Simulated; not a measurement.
Consider GdSi2Ni2, space group I4/mmm.

Symmetry: I4/mmm, No. 139, tetragonal system. Conventional cell: a = 3.969 Å, b = 3.969 Å, c = 9.531 Å, α = 90.00°, β = 90.00°, γ = 90.00°. Nearest to Gd lie 10 Si at 3.06 to 3.54 Å and 8 Ni at 3.10 Å. Nearest to Si lie 4 Ni at 2.30 Å and 1 Si at 2.45 Å and 5 Gd at 3.06 to 3.54 Å. Nearest to Ni lie 4 Si at 2.30 Å and 4 Ni at 2.81 Å and 4 Gd at 3.10 Å. Farther neighbours are not listed.

```cif
data_structure
_symmetry_space_group_name_H-M 'P 1'
_symmetry_Int_Tables_number 1
_cell_length_a 11.0607
_cell_length_b 9.5306
_cell_length_c 3.9690
_cell_angle_alpha 90.000
_cell_angle_beta 68.971
_cell_angle_gamma 30.496
_cell_volume 150.14
loop_
_atom_site_label
_atom_site_type_symbol
_atom_site_fract_x
_atom_site_fract_y
_atom_site_fract_z
_atom_site_occupancy
Gd1 Gd 0.00000 0.00000 0.00000 1
Gd2 Gd 0.50000 0.00000 0.00000 1
Si3 Si 0.00000 0.62876 0.00000 1
Si4 Si 0.50000 0.62876 0.00000 1
Si5 Si 0.00000 0.37124 0.00000 1
Si6 Si 0.50000 0.37124 0.00000 1
Ni7 Ni 0.50000 0.75000 0.50000 1
Ni8 Ni 0.00000 0.75000 0.50000 1
Ni9 Ni 0.00000 0.25000 0.50000 1
Ni10 Ni 0.50000 0.25000 0.50000 1
```

Level of theory: LDA with U = 6 eV on Gd f; plane-wave spin-polarised DFT, collinear, default PAW files, self-consistent single point. Run with cutoff 420 eV, 7×14×14 k-mesh, Fermi-Dirac occupations, smearing width 0.1 eV, search for lower states off, initial order antiferro q=(1/2,1/2,1/2) +-+-+-, supercell matrix ([2, 0, 0], [1, 1, 0], [1, 0, 1]), start orbitals atoms, PAW set soft 2, starting moments 7 -7 0 0 0 0 1 -1 1 -1 μB. Functional: LDA with U = 6 eV on Gd f. The cell is a computed entry of a database, at its computed volume; whether it is the phase that this substance takes at low temperature was not checked, so the results belong to this structure alone. The program's own search for lower states was off in the run that this rests on. The 4f shell is half filled, so it carries no orbital moment to first order.

Give the site moment at this level of theory.

By Hund's rule a half-filled 4f shell holds seven parallel spins, so Gd carries about 7 μB. Opposed moments of equal size cancel, so the cell has no net moment. Symmetry leaves 3 kinds of site among the 10 atoms, and equivalent atoms carry values of equal size. Of the site moment by atom, the largest in size is 7.08 μB, on Gd1.

Site moment by atom:

```csv
atom,site moment (μB)
Gd1,7.08
Gd2,-7.08
Si3,0.01
Si4,-0.01
Si5,0.01
Si6,-0.01
Ni7,0.00
Ni8,0.00
Ni9,0.00
Ni10,0.00
```

Cost of the run (SCF, LDA+U, spin-polarised, GdSi2Ni2, 10 atoms, k-mesh 7×14×14, cutoff 420 eV): 3.4 min of wall time on 4 threads of Arm Neoverse V2, shared host.

[Logs and program files are shortened in this print: banners, set-up blocks, solver, clock and traceback lines can be left out without a mark of their own.]

[Logs are printed without paths, hosts, clocks, repeated set-up lines and the standing remarks that a program may print on its own settings, such as how far it seeks lower states.]

[Hosts, paths, dates, database ids (printed as entryN), source tags and the programs' standing remarks are cut or masked in the printed files.]

[Where a cell is said to come from a database of computed structures, the database is the Materials Project.]
